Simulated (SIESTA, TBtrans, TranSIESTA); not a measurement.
# Green-function transport: 1,7-heptanedithiolate between two Au chains, part 3 of 5

The experiment to be met: the medium class of break-junction conductances of alkanedithiols on gold decays with β = 0.94 ± 0.05 per methylene group (Charge transport in single Au|alkanedithiol|Au junctions (2008), arXiv 0802.2407). Which level of theory is enough for the transmission of 1,7-heptanedithiolate between two Au chains? The current runs along the third cell vector; the first and last atoms are layers of the leads.

SIESTA 5.4.2, TranSIESTA 5.4.2 and TBtrans 5.4.2; PBE, numerical atomic orbitals (DZP), PseudoDojo norm-conserving files converted to PSML; other levels are named step by step (the session's first sound run).

So far, conductance (G₀): step 4 (T(E) at 0 V, case PBE, DZP) 0.167. Also open channels of the lead: step 4 1.000.

## 5. The junction at zero bias, case basis TZP

This step: PBE, numerical atomic orbitals (TZP), PseudoDojo norm-conserving files converted to PSML; open system by non-equilibrium Green functions (TranSIESTA 5.4.2).

Changed here: basis TZP. A smaller basis is cheaper as a rule and a larger one more complete; the conductance shows what that is worth. The electrode was run again at this level first.

Input file DEV.fdf:

```
SystemLabel DEV
NumberOfAtoms 33
NumberOfSpecies 4
%block ChemicalSpeciesLabel
  1 79 Au
  2 16 S
  3 1 H
  4 6 C
%endblock ChemicalSpeciesLabel
LatticeConstant 1.0 Ang
%block LatticeVectors
  10.321802 0.000000 0.000000
  0.000000 11.770167 0.000000
  0.000000 0.000000 36.620465
%endblock LatticeVectors
AtomicCoordinatesFormat Ang
%block AtomicCoordinatesAndAtomicSpecies
  5.160901 5.885083 1.300000 1
  5.160901 5.885083 3.900000 1
  5.160901 5.885083 6.500000 1
  5.160901 5.885083 9.100000 1
  5.160901 5.885083 11.700000 1
  3.674150 4.927136 13.247388 2
  4.949475 3.257817 14.405235 3
  4.103660 3.896503 14.679075 4
  3.250000 3.250011 14.906167 3
  5.303295 5.417340 15.644549 3
  4.453171 4.765986 15.883693 4
  3.605321 5.414203 16.138987 3
  5.656244 3.252459 16.849929 3
  4.808196 3.902627 17.097260 4
  3.961587 3.250421 17.344164 3
  6.008295 5.416577 18.063727 3
  5.160902 4.765326 18.310235 4
  4.313510 5.416579 18.556743 3
  6.360205 3.250411 19.276304 3
  5.513604 3.902626 19.523210 4
  4.665549 3.252467 19.770544 3
  6.716500 5.414188 20.481478 3
  5.868641 4.765984 20.736774 4
  5.018526 5.417349 20.975917 3
  7.071800 3.250000 21.714306 3
  6.218142 3.896499 21.941394 4
  5.372322 3.257818 22.215232 3
  6.647653 4.927130 23.373082 2
  5.160901 5.885083 24.920465 1
  5.160901 5.885083 27.520465 1
  5.160901 5.885083 30.120465 1
  5.160901 5.885083 32.720465 1
  5.160901 5.885083 35.320465 1
%endblock AtomicCoordinatesAndAtomicSpecies
XC.Functional GGA
XC.Authors PBE
PAO.BasisSize TZP
PAO.EnergyShift 0.01 Ry
PAO.SplitNorm 0.15
Mesh.Cutoff 300 Ry
ElectronicTemperature 300 K
Spin non-polarized
MaxSCFIterations 200
SCF.MustConverge true
SCF.DM.Tolerance 0.002
SCF.H.Tolerance 0.03 eV
TS.SCF.DM.Tolerance 0.0001
TS.SCF.H.Tolerance 2.205e-04 Ry
SCF.Mixer.Method Pulay
SCF.Mixer.Weight 0.1
SCF.Mixer.History 10
WriteMullikenPop 1
%block kgrid.MonkhorstPack
  1 0 0 0.0
  0 1 0 0.0
  0 0 5 0.0
%endblock kgrid.MonkhorstPack
%block TS.Elecs
  Left
  Right
%endblock TS.Elecs
%block TS.Elec.Left
  HS ELEC.TSHS
  DM-init bulk
  chemical-potential Left
  semi-inf-direction -A3
  electrode-position 1
  bulk true
  Eta 0.0001 eV
  Out-of-core true
  tbt.Out-of-core false
%endblock TS.Elec.Left
%block TS.Elec.Right
  HS ELEC.TSHS
  DM-init bulk
  chemical-potential Right
  semi-inf-direction +A3
  electrode-position end -1
  bulk true
  Eta 0.0001 eV
  Out-of-core true
  tbt.Out-of-core false
%endblock TS.Elec.Right
%block TS.ChemPots
  Left
  Right
%endblock TS.ChemPots
%block TS.ChemPot.Left
  mu V/2
  contour.eq
    begin
      C-Left
      T-Left
    end
%endblock TS.ChemPot.Left
%block TS.Contour.C-Left
  part circle
  from -130.0 eV + V/2 to -10 kT + V/2
  points 40
  method g-legendre
%endblock TS.Contour.C-Left
%block TS.Contour.T-Left
  part tail
  from prev to inf
  points 10
  method g-fermi
%endblock TS.Contour.T-Left
%block TS.ChemPot.Right
  mu -V/2
  contour.eq
    begin
      C-Right
      T-Right
    end
%endblock TS.ChemPot.Right
%block TS.Contour.C-Right
  part circle
  from -130.0 eV - V/2 to -10 kT - V/2
  points 40
  method g-legendre
%endblock TS.Contour.C-Right
%block TS.Contour.T-Right
  part tail
  from prev to inf
  points 10
  method g-fermi
%endblock TS.Contour.T-Right
TS.Elecs.Neglect.Principal true
TS.Contours.Eq.Pole 2.5 eV
%block TS.Contours.nEq
  neq
%endblock TS.Contours.nEq
%block TS.Contour.nEq.neq
  part line
  from -|V|/2 - 5 kT to |V|/2 + 5 kT
  delta 0.02 eV
  method mid-rule
%endblock TS.Contour.nEq.neq
SaveElectrostaticPotential true
DM.UseSaveDM true
SolutionMethod transiesta
TS.Voltage 0 eV
TS.SCF.dQ.Converge false
TS.Contours.nEq.Eta 0.005 eV
```

Run with:

```sh
$ OMP_NUM_THREADS=1 mpirun -n 4 siesta DEV.fdf > tzp.scf0.out
```

Log:

```text
[...]
initatomlists: Number of atoms, orbitals, and projectors:     33   487   412
siesta: k-grid: Number of k-points = 3
ts: Voltage                                         =    0.0000 Volts
Attempting to read DM, EDM from TSDE file... Failed...
Attempting to read DM from file... Failed...
InitMesh: MESH = 108 x 128 x 384 = 5308416
[...]
iscf     Eharris(eV)        E_KS(eV)     FreeEng(eV)     dDmax    Ef(eV) dHmax(eV)
[...]
ts-scf:   12   -49647.561490   -49647.577989   -49647.577989  0.000950 -5.254247  0.005626
[...]
ts-q:   129.485    56.551     0.457    56.551     0.457 -0.502E-01
ts-scf:   15   -49647.579818   -49647.578899   -49647.578899  0.000075 -5.254247  0.000118
[...]
SCF Convergence by DM+H criterion
max |DM_out - DM_in|         :     0.0000753583
max |H_out - H_in|      (eV) :     0.0001175617
     Q(TS) - Q(dev)          :    -0.0501811116
SCF cycle converged after 15 iterations
Total charge                  [Q]  :    243.94982
Excess charge                [dQ]  : -5.01811E-02
siesta:         Total =  -42258.656319
siesta:         Fermi =      -5.254247
dhscf: Vacuum level (max, mean) =    0.075635   -0.190437 eV
Job completed
```

Wall time 46 s (4 MPI ranks of Arm Neoverse V2, shared host); peak memory 1.5 GiB.

The open region is not held to a fixed charge; it ends 0.050 electron under neutrality, which can shift levels. The largest force on an atom between the electrode layers and over 3 Å from them is 1.4 eV/Å, so this geometry lies well off its minimum at this level.

## 6. Transmission at zero bias, case basis TZP

This step: PBE, numerical atomic orbitals (TZP), PseudoDojo norm-conserving files converted to PSML; open system by non-equilibrium Green functions (TBtrans 5.4.2).

Input file TBT.fdf:

```
TS.Voltage 0 eV
%block TBT.k
  1 0 0 0.0
  0 1 0 0.0
  0 0 1 0.0
%endblock TBT.k
%block TBT.Contour.line
  from -2.0125 eV to 2.0125 eV
  delta 0.025 eV
  method mid-rule
%endblock TBT.Contour.line
TBT.T.Bulk true
TBT.DOS.Gf true
TBT.T.Eig 3
TBT.Elecs.Eta 0.0001 eV
TBT.DOS.A true
TBT.Current.Orb true
%include DEV.fdf
```

Run with:

```sh
$ OMP_NUM_THREADS=1 mpirun -n 4 tbtrans TBT.fdf > tzp.tbt0.out
```

Log:

```text
[set-up: chosen lines alone; mixer, timer, moment and ruler lines and repeats of a warning are left out throughout]
                           *  WELCOME TO TBtrans  *
reinit: Reading from file TBT.fdf
reinit: System Label: DEV
tbt: Number of transport k-points = 1
tbt: Electronic temperature (reference)             =  300.0000 K
tbt: No applied bias
tbt:           >> Electrodes <<
tbt: >> Left
tbt:   Chemical shift                               =    0.000000 eV
tbt:   Electronic temperature                       =  300.000000 K
[...]
tbt:   Electronic temperature                       =  300.000000 K
tbt:   Electrode self-energy imaginary Eta          =  0.1000E-03 eV
ts:              >> TBtrans contour <<
 Left principal cell is perfect!
 Right principal cell is perfect!
Region (27): [A]-device
  [ 4 -- 30 ]
  [ 1 -- 3 ]
  [ 4 -- 5 ]
  [ 31 -- 33 ]
  [ 29 -- 30 ]
Region (5): [TRI] device region
tbt: [memory] sum of electrode and sparse: 3.591 MB
tbt: Estimated file size of DEV.TBT.nc: 35.781 MB
[...]
Currents (ensure entire Fermi function window):
Left -> Right, V [V] / I [A]:  0.00000     V /  0.00000     A
Left -> Right, V [V] / P [W]:  0.00000     V /  0.00000     W
```

The job ended after 3 s (4 MPI ranks; peak memory 0.24 GiB).

One spin. Table of transmission by energy, zero at the Fermi level:

| energy (eV) | transmission |
| --- | --- |
| -2.000 | 0.00790 |
| -1.900 | 0.421 |
| -1.875 | 0.521 |
| -1.800 | 0.0134 |
| -1.700 | 0.00432 |
| -1.600 | 0.00285 |
| -1.500 | 0.00247 |
| -1.400 | 0.00309 |
| -1.300 | 0.00896 |
| -1.200 | 0.0644 |
| -1.175 | 0.0658 |
| -1.100 | 0.0242 |
| -1.000 | 0.00555 |
| -0.900 | 0.00427 |
| -0.800 | 0.00363 |
| -0.700 | 0.00351 |
| -0.600 | 0.00445 |
| -0.500 | 0.00665 |
| -0.400 | 0.0123 |
| -0.300 | 0.0304 |
| -0.200 | 0.111 |
| -0.100 | 0.713 |
| 0.000 | 0.0809 |
| 0.100 | 0.00818 |
| 0.200 | 0.00235 |
| 0.300 | 9.9e-4 |
| 0.400 | 4.9e-4 |
| 0.500 | 2.8e-4 |
| 0.600 | 1.6e-4 |
| 0.700 | 1.0e-4 |
| 0.800 | 6.6e-5 |
| 0.900 | 4.4e-5 |
| 1.000 | 3.0e-5 |
| 1.100 | 2.1e-5 |
| 1.200 | 1.5e-5 |
| 1.300 | 1.0e-5 |
| 1.400 | 7.4e-6 |
| 1.500 | 5.3e-6 |
| 1.600 | 3.8e-6 |
| 1.700 | 2.8e-6 |
| 1.800 | 2.0e-6 |
| 1.900 | 1.4e-6 |
| 2.000 | 1.0e-6 |

The conductance is 0.152 G0, 8.9 % under that of the case PBE, DZP. That is a thermal mean; T at the Fermi level itself gives 0.0809 G0. The thermopower is positive, since T(E) falls through the Fermi level.

## 7. The junction at zero bias, case energy shift 0.02 Ry

This step: PBE, numerical atomic orbitals (DZP), PseudoDojo norm-conserving files converted to PSML; open system by non-equilibrium Green functions (TranSIESTA 5.4.2).

Changed here: energy shift 0.02 Ry. The energy shift sets how far the orbitals reach: a smaller one gives longer tails, which matter for tunnelling. The electrode was run again at this level first.

Edit DEV.fdf of step 5 so:

```diff
@@ -53,4 +53,4 @@
 XC.Authors PBE
-PAO.BasisSize TZP
-PAO.EnergyShift 0.01 Ry
+PAO.BasisSize DZP
+PAO.EnergyShift 0.02 Ry
 PAO.SplitNorm 0.15
```

Run with:

```sh
$ OMP_NUM_THREADS=1 mpirun -n 4 siesta DEV.fdf > short.scf0.out
```

Log:

```text
[...]
initatomlists: Number of atoms, orbitals, and projectors:     33   377   412
siesta: k-grid: Number of k-points = 3
ts: Voltage                                         =    0.0000 Volts
Attempting to read DM, EDM from TSDE file... Failed...
Attempting to read DM from file... Failed...
InitMesh: MESH = 108 x 128 x 384 = 5308416
[...]
iscf     Eharris(eV)        E_KS(eV)     FreeEng(eV)     dDmax    Ef(eV) dHmax(eV)
[...]
ts-scf:   11   -49661.221633   -49661.222448   -49661.222448  0.000175 -4.494826  0.004434
[...]
ts-q:   129.507    56.558     0.444    56.558     0.444 -0.470E-01
ts-scf:   14   -49661.219808   -49661.219803   -49661.219803  0.000020 -4.494826  0.000324
[...]
SCF Convergence by DM+H criterion
max |DM_out - DM_in|         :     0.0000203129
max |H_out - H_in|      (eV) :     0.0003237624
     Q(TS) - Q(dev)          :    -0.0469808157
SCF cycle converged after 14 iterations
Total charge                  [Q]  :    243.95302
Excess charge                [dQ]  : -4.69808E-02
siesta:         Total =  -42236.373321
siesta:         Fermi =      -4.494826
dhscf: Vacuum level (max, mean) =    0.175252   -0.135166 eV
Job completed
```

Run time: 33 s. Hardware: 4 MPI ranks; peak memory 1.4 GiB.

The open region is not held to a fixed charge; it ends 0.047 electron under neutrality, which can shift levels. The largest force on an atom between the electrode layers and over 3 Å from them is 1.5 eV/Å, so this geometry lies well off its minimum at this level.

## 8. Transmission at zero bias, case energy shift 0.02 Ry

This step: PBE, numerical atomic orbitals (DZP), PseudoDojo norm-conserving files converted to PSML; open system by non-equilibrium Green functions (TBtrans 5.4.2).

TBT.fdf is that of step 6.

Run with:

```sh
$ OMP_NUM_THREADS=1 mpirun -n 4 tbtrans TBT.fdf > short.tbt0.out
```

Log:

```text
[set-up: chosen lines alone; mixer, timer, moment and ruler lines and repeats of a warning are left out throughout]
                           *  WELCOME TO TBtrans  *
reinit: Reading from file TBT.fdf
reinit: System Label: DEV
tbt: Number of transport k-points = 1
tbt: Electronic temperature (reference)             =  300.0000 K
tbt: No applied bias
tbt:           >> Electrodes <<
tbt: >> Left
tbt:   Chemical shift                               =    0.000000 eV
tbt:   Electronic temperature                       =  300.000000 K
[...]
tbt:   Electronic temperature                       =  300.000000 K
tbt:   Electrode self-energy imaginary Eta          =  0.1000E-03 eV
ts:              >> TBtrans contour <<
 Left principal cell is perfect!
 Right principal cell is perfect!
Region (27): [A]-device
  [ 4 -- 30 ]
  [ 1 -- 3 ]
  [ 4 -- 5 ]
  [ 31 -- 33 ]
  [ 29 -- 30 ]
Region (5): [TRI] device region
tbt: [memory] sum of electrode and sparse: 2.043 MB
tbt: Estimated file size of DEV.TBT.nc: 20.705 MB
[...]
Currents (ensure entire Fermi function window):
Left -> Right, V [V] / I [A]:  0.00000     V /  0.00000     A
Left -> Right, V [V] / P [W]:  0.00000     V /  0.00000     W
```

The job ended after 1.8 s (4 MPI ranks; peak memory 0.25 GiB).

One spin. Transmission against energy, zero at the Fermi level:

energy (eV), log10 transmission and a bar from the least value:
```
   -2.000       -2.1 ####################
   -1.800       -1.7 ######################
   -1.725        0.0 ##############################
   -1.600       -3.0 ###############
   -1.400       -2.9 ################
   -1.200       -1.0 #########################
   -1.000       -2.4 ##################
   -0.800       -2.5 ##################
   -0.600       -2.4 ##################
   -0.400       -1.9 #####################
   -0.200       -1.1 #########################
   -0.125       -0.3 #############################
    0.000       -1.2 ########################
    0.200       -2.7 #################
    0.400       -3.3 ##############
    0.600       -3.8 ###########
    0.800       -4.3 #########
    1.000       -4.6 #######
    1.200       -4.9 ######
    1.400       -5.2 ####
    1.600       -5.5 ###
    1.800       -5.8 ##
    2.000       -6.1
```

The conductance is 0.0949 G0, 0.57 times that of the case PBE, DZP. That is a thermal mean; T at the Fermi level itself gives 0.0622 G0. The thermopower is positive, since T(E) falls through the Fermi level.

## 9. The junction at zero bias, case functional LDA

This step: LDA, numerical atomic orbitals (DZP), PseudoDojo norm-conserving files converted to PSML; open system by non-equilibrium Green functions (TranSIESTA 5.4.2).

Changed here: functional LDA. The functional moves the levels of the channel against the Fermi level. The electrode was run again at this level first.

Edit DEV.fdf of step 7 so:

```diff
@@ -51,6 +51,6 @@
 %endblock AtomicCoordinatesAndAtomicSpecies
-XC.Functional GGA
-XC.Authors PBE
+XC.Functional LDA
+XC.Authors PW92
 PAO.BasisSize DZP
-PAO.EnergyShift 0.02 Ry
+PAO.EnergyShift 0.01 Ry
 PAO.SplitNorm 0.15
```

Run with:

```sh
$ OMP_NUM_THREADS=1 mpirun -n 4 siesta DEV.fdf > lda.scf0.out
```

Log:

```text
[...]
initatomlists: Number of atoms, orbitals, and projectors:     33   377   412
siesta: k-grid: Number of k-points = 3
ts: Voltage                                         =    0.0000 Volts
Attempting to read DM, EDM from TSDE file... Failed...
Attempting to read DM from file... Failed...
InitMesh: MESH = 108 x 128 x 384 = 5308416
[...]
iscf     Eharris(eV)        E_KS(eV)     FreeEng(eV)     dDmax    Ef(eV) dHmax(eV)
[...]
ts-scf:   13   -49413.957396   -49413.941295   -49413.941295  0.000683 -5.618693  0.007261
[...]
ts-q:   129.465    56.546     0.460    56.546     0.460 -0.686E-01
ts-scf:   16   -49413.936710   -49413.936240   -49413.936240  0.000021 -5.618693  0.000129
[...]
SCF Convergence by DM+H criterion
max |DM_out - DM_in|         :     0.0000209823
max |H_out - H_in|      (eV) :     0.0001293705
     Q(TS) - Q(dev)          :    -0.0686010463
SCF cycle converged after 16 iterations
Total charge                  [Q]  :    243.93140
Excess charge                [dQ]  : -6.86010E-02
siesta:         Total =  -42071.658772
siesta:         Fermi =      -5.618693
dhscf: Vacuum level (max, mean) =    0.071043   -0.229919 eV
Job completed
```

It took 26 s on 4 MPI ranks; peak memory 1.5 GiB.

The open region is not held to a fixed charge; it ends 0.069 electron under neutrality, which can shift levels. The largest force on an atom between the electrode layers and over 3 Å from them is 1.9 eV/Å, so this geometry lies well off its minimum at this level.

## 10. Transmission at zero bias, case functional LDA

This step: LDA, numerical atomic orbitals (DZP), PseudoDojo norm-conserving files converted to PSML; open system by non-equilibrium Green functions (TBtrans 5.4.2).

TBT.fdf is that of step 8.

Run with:

```sh
$ OMP_NUM_THREADS=1 mpirun -n 4 tbtrans TBT.fdf > lda.tbt0.out
```

Log:

```text
[set-up: chosen lines alone; mixer, timer, moment and ruler lines and repeats of a warning are left out throughout]
                           *  WELCOME TO TBtrans  *
reinit: Reading from file TBT.fdf
reinit: System Label: DEV
tbt: Number of transport k-points = 1
tbt: Electronic temperature (reference)             =  300.0000 K
tbt: No applied bias
tbt:           >> Electrodes <<
tbt: >> Left
tbt:   Chemical shift                               =    0.000000 eV
tbt:   Electronic temperature                       =  300.000000 K
[...]
tbt:   Electronic temperature                       =  300.000000 K
tbt:   Electrode self-energy imaginary Eta          =  0.1000E-03 eV
ts:              >> TBtrans contour <<
 Left principal cell is perfect!
 Right principal cell is perfect!
Region (27): [A]-device
  [ 4 -- 30 ]
  [ 1 -- 3 ]
  [ 4 -- 5 ]
  [ 31 -- 33 ]
  [ 29 -- 30 ]
Region (5): [TRI] device region
tbt: [memory] sum of electrode and sparse: 2.139 MB
tbt: Estimated file size of DEV.TBT.nc: 21.906 MB
[...]
Currents (ensure entire Fermi function window):
Left -> Right, V [V] / I [A]:  0.00000     V /  0.00000     A
Left -> Right, V [V] / P [W]:  0.00000     V /  0.00000     W
```

Run time: 1.8 s. Hardware: 4 MPI ranks; peak memory 0.25 GiB.

One spin. The transmission by energy, zero at the Fermi level:

energy (eV), log10 transmission and a bar from the least value:
```
   -2.000       -2.0 ####################
   -1.900       -0.3 #############################
   -1.850       -0.1 ##############################
   -1.800       -1.8 #####################
   -1.700       -2.4 ##################
   -1.600       -2.6 ##################
   -1.500       -2.6 #################
   -1.400       -2.5 ##################
   -1.300       -1.9 #####################
   -1.200       -1.1 #########################
   -1.100       -1.7 ######################
   -1.000       -2.2 ###################
   -0.900       -2.3 ###################
   -0.800       -2.4 ###################
   -0.700       -2.4 ##################
   -0.600       -2.3 ###################
   -0.500       -2.2 ####################
   -0.400       -1.9 #####################
   -0.300       -1.6 #######################
   -0.200       -1.0 #########################
   -0.100       -0.1 ##############################
   -0.075       -0.1 ##############################
    0.000       -0.9 ##########################
    0.100       -2.1 ####################
    0.200       -2.6 #################
    0.300       -3.0 ###############
    0.400       -3.3 ##############
    0.500       -3.6 #############
    0.600       -3.8 ###########
    0.700       -4.0 ##########
    0.800       -4.2 #########
    0.900       -4.4 ########
    1.000       -4.6 ########
    1.100       -4.7 #######
    1.200       -4.9 ######
    1.300       -5.1 #####
    1.400       -5.2 #####
    1.500       -5.4 ####
    1.600       -5.5 ###
    1.700       -5.6 ##
    1.800       -5.8 ##
    1.900       -6.0 #
    2.000       -6.1
```

The conductance is 0.202 G0, 21 % over that of the case PBE, DZP. That is a thermal mean; T at the Fermi level itself gives 0.115 G0. The thermopower is positive, since T(E) falls through the Fermi level.

## 11. Self-consistent junction, 0 V, case basis DZ

This step: PBE, numerical atomic orbitals (DZ), PseudoDojo norm-conserving files converted to PSML; open system by non-equilibrium Green functions (TranSIESTA 5.4.2).

Changed here: basis DZ. A smaller basis is cheaper as a rule and a larger one more complete; the conductance shows what that is worth. The electrode was run again at this level first.

Edit DEV.fdf of step 9 so:

```diff
@@ -51,5 +51,5 @@
 %endblock AtomicCoordinatesAndAtomicSpecies
-XC.Functional LDA
-XC.Authors PW92
-PAO.BasisSize DZP
+XC.Functional GGA
+XC.Authors PBE
+PAO.BasisSize DZ
 PAO.EnergyShift 0.01 Ry
```

Run with:

```sh
$ OMP_NUM_THREADS=1 mpirun -n 4 siesta DEV.fdf > dz.scf0.out
```

Log:

```text
[...]
initatomlists: Number of atoms, orbitals, and projectors:     33   260   412
siesta: k-grid: Number of k-points = 3
ts: Voltage                                         =    0.0000 Volts
Attempting to read DM, EDM from TSDE file... Failed...
Attempting to read DM from file... Failed...
InitMesh: MESH = 108 x 128 x 384 = 5308416
[...]
iscf     Eharris(eV)        E_KS(eV)     FreeEng(eV)     dDmax    Ef(eV) dHmax(eV)
[...]
ts-scf:   14   -49682.560847   -49682.559519   -49682.559519  0.000143 -4.993868  0.003421
[...]
ts-q:   129.756    56.763     0.219    56.763     0.219 -0.441E-01
ts-scf:   17   -49682.557039   -49682.557431   -49682.557431  0.000021 -4.993868  0.000266
[...]
SCF Convergence by DM+H criterion
max |DM_out - DM_in|         :     0.0000213209
max |H_out - H_in|      (eV) :     0.0002658355
     Q(TS) - Q(dev)          :    -0.0441241277
SCF cycle converged after 17 iterations
Total charge                  [Q]  :    243.95588
Excess charge                [dQ]  : -4.41241E-02
siesta:         Total =  -42244.741107
siesta:         Fermi =      -4.993868
dhscf: Vacuum level (max, mean) =    0.244602   -0.138844 eV
Job completed
```

Elapsed: 43 s, on 4 MPI ranks; peak memory 1.3 GiB.

The open region is not held to a fixed charge; it ends 0.044 electron under neutrality, which can shift levels. The largest force on an atom between the electrode layers and over 3 Å from them is 2.1 eV/Å, so this geometry lies well off its minimum at this level.

[end of part 3 of 5]

[Logs are printed without paths, hosts, clocks, repeated set-up lines and the standing remarks that a program may print on its own settings, such as how far it seeks lower states.]

[Hosts, paths, dates, database ids (printed as entryN), source tags and the programs' standing remarks are cut or masked in the printed files.]

[The hand estimate by Mott's formula is printed only where it lies within 25 % of the full integral.]
